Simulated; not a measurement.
```
! title: MgS (F-43m) as a reference phase
! method: plane-wave PAW DFT, PBEsol; relaxation of a reference phase for chemical potentials; PAW set soft_1
! program: unnamed code
! settings: cutoff 420 eV, 8×8×8 k-mesh, smearing width 0.01 eV, PAW set soft 1
! cost: 1 run, 1.4 s in all on 4 threads of Arm Neoverse V2, shared host (the runs of this entry)
! notes: The structure was built from a prototype and need not be the compound’s stable phase.
! formation energy from Mg (hcp) and S (Pnnm): -1.414 eV/atom
! volume per atom, start and end: 22.19 and 22.56 Å³
! cell vectors at the end, lengths: 3.996, 3.996, 3.996 Å
CELL_PARAMETERS angstrom
0.00000 2.82564 2.82564
2.82564 0.00000 2.82564
2.82564 2.82564 0.00000
ATOMIC_POSITIONS crystal
Mg 0.00000 0.00000 0.00000
S 0.25000 0.25000 0.25000
```

[Logs are printed without paths, hosts, clocks, repeated set-up lines and the standing remarks that a program may print on its own settings, such as how far it seeks lower states.]

[Hosts, paths, dates, database ids (printed as entryN), source tags and the programs' standing remarks are cut or masked in the printed files.]
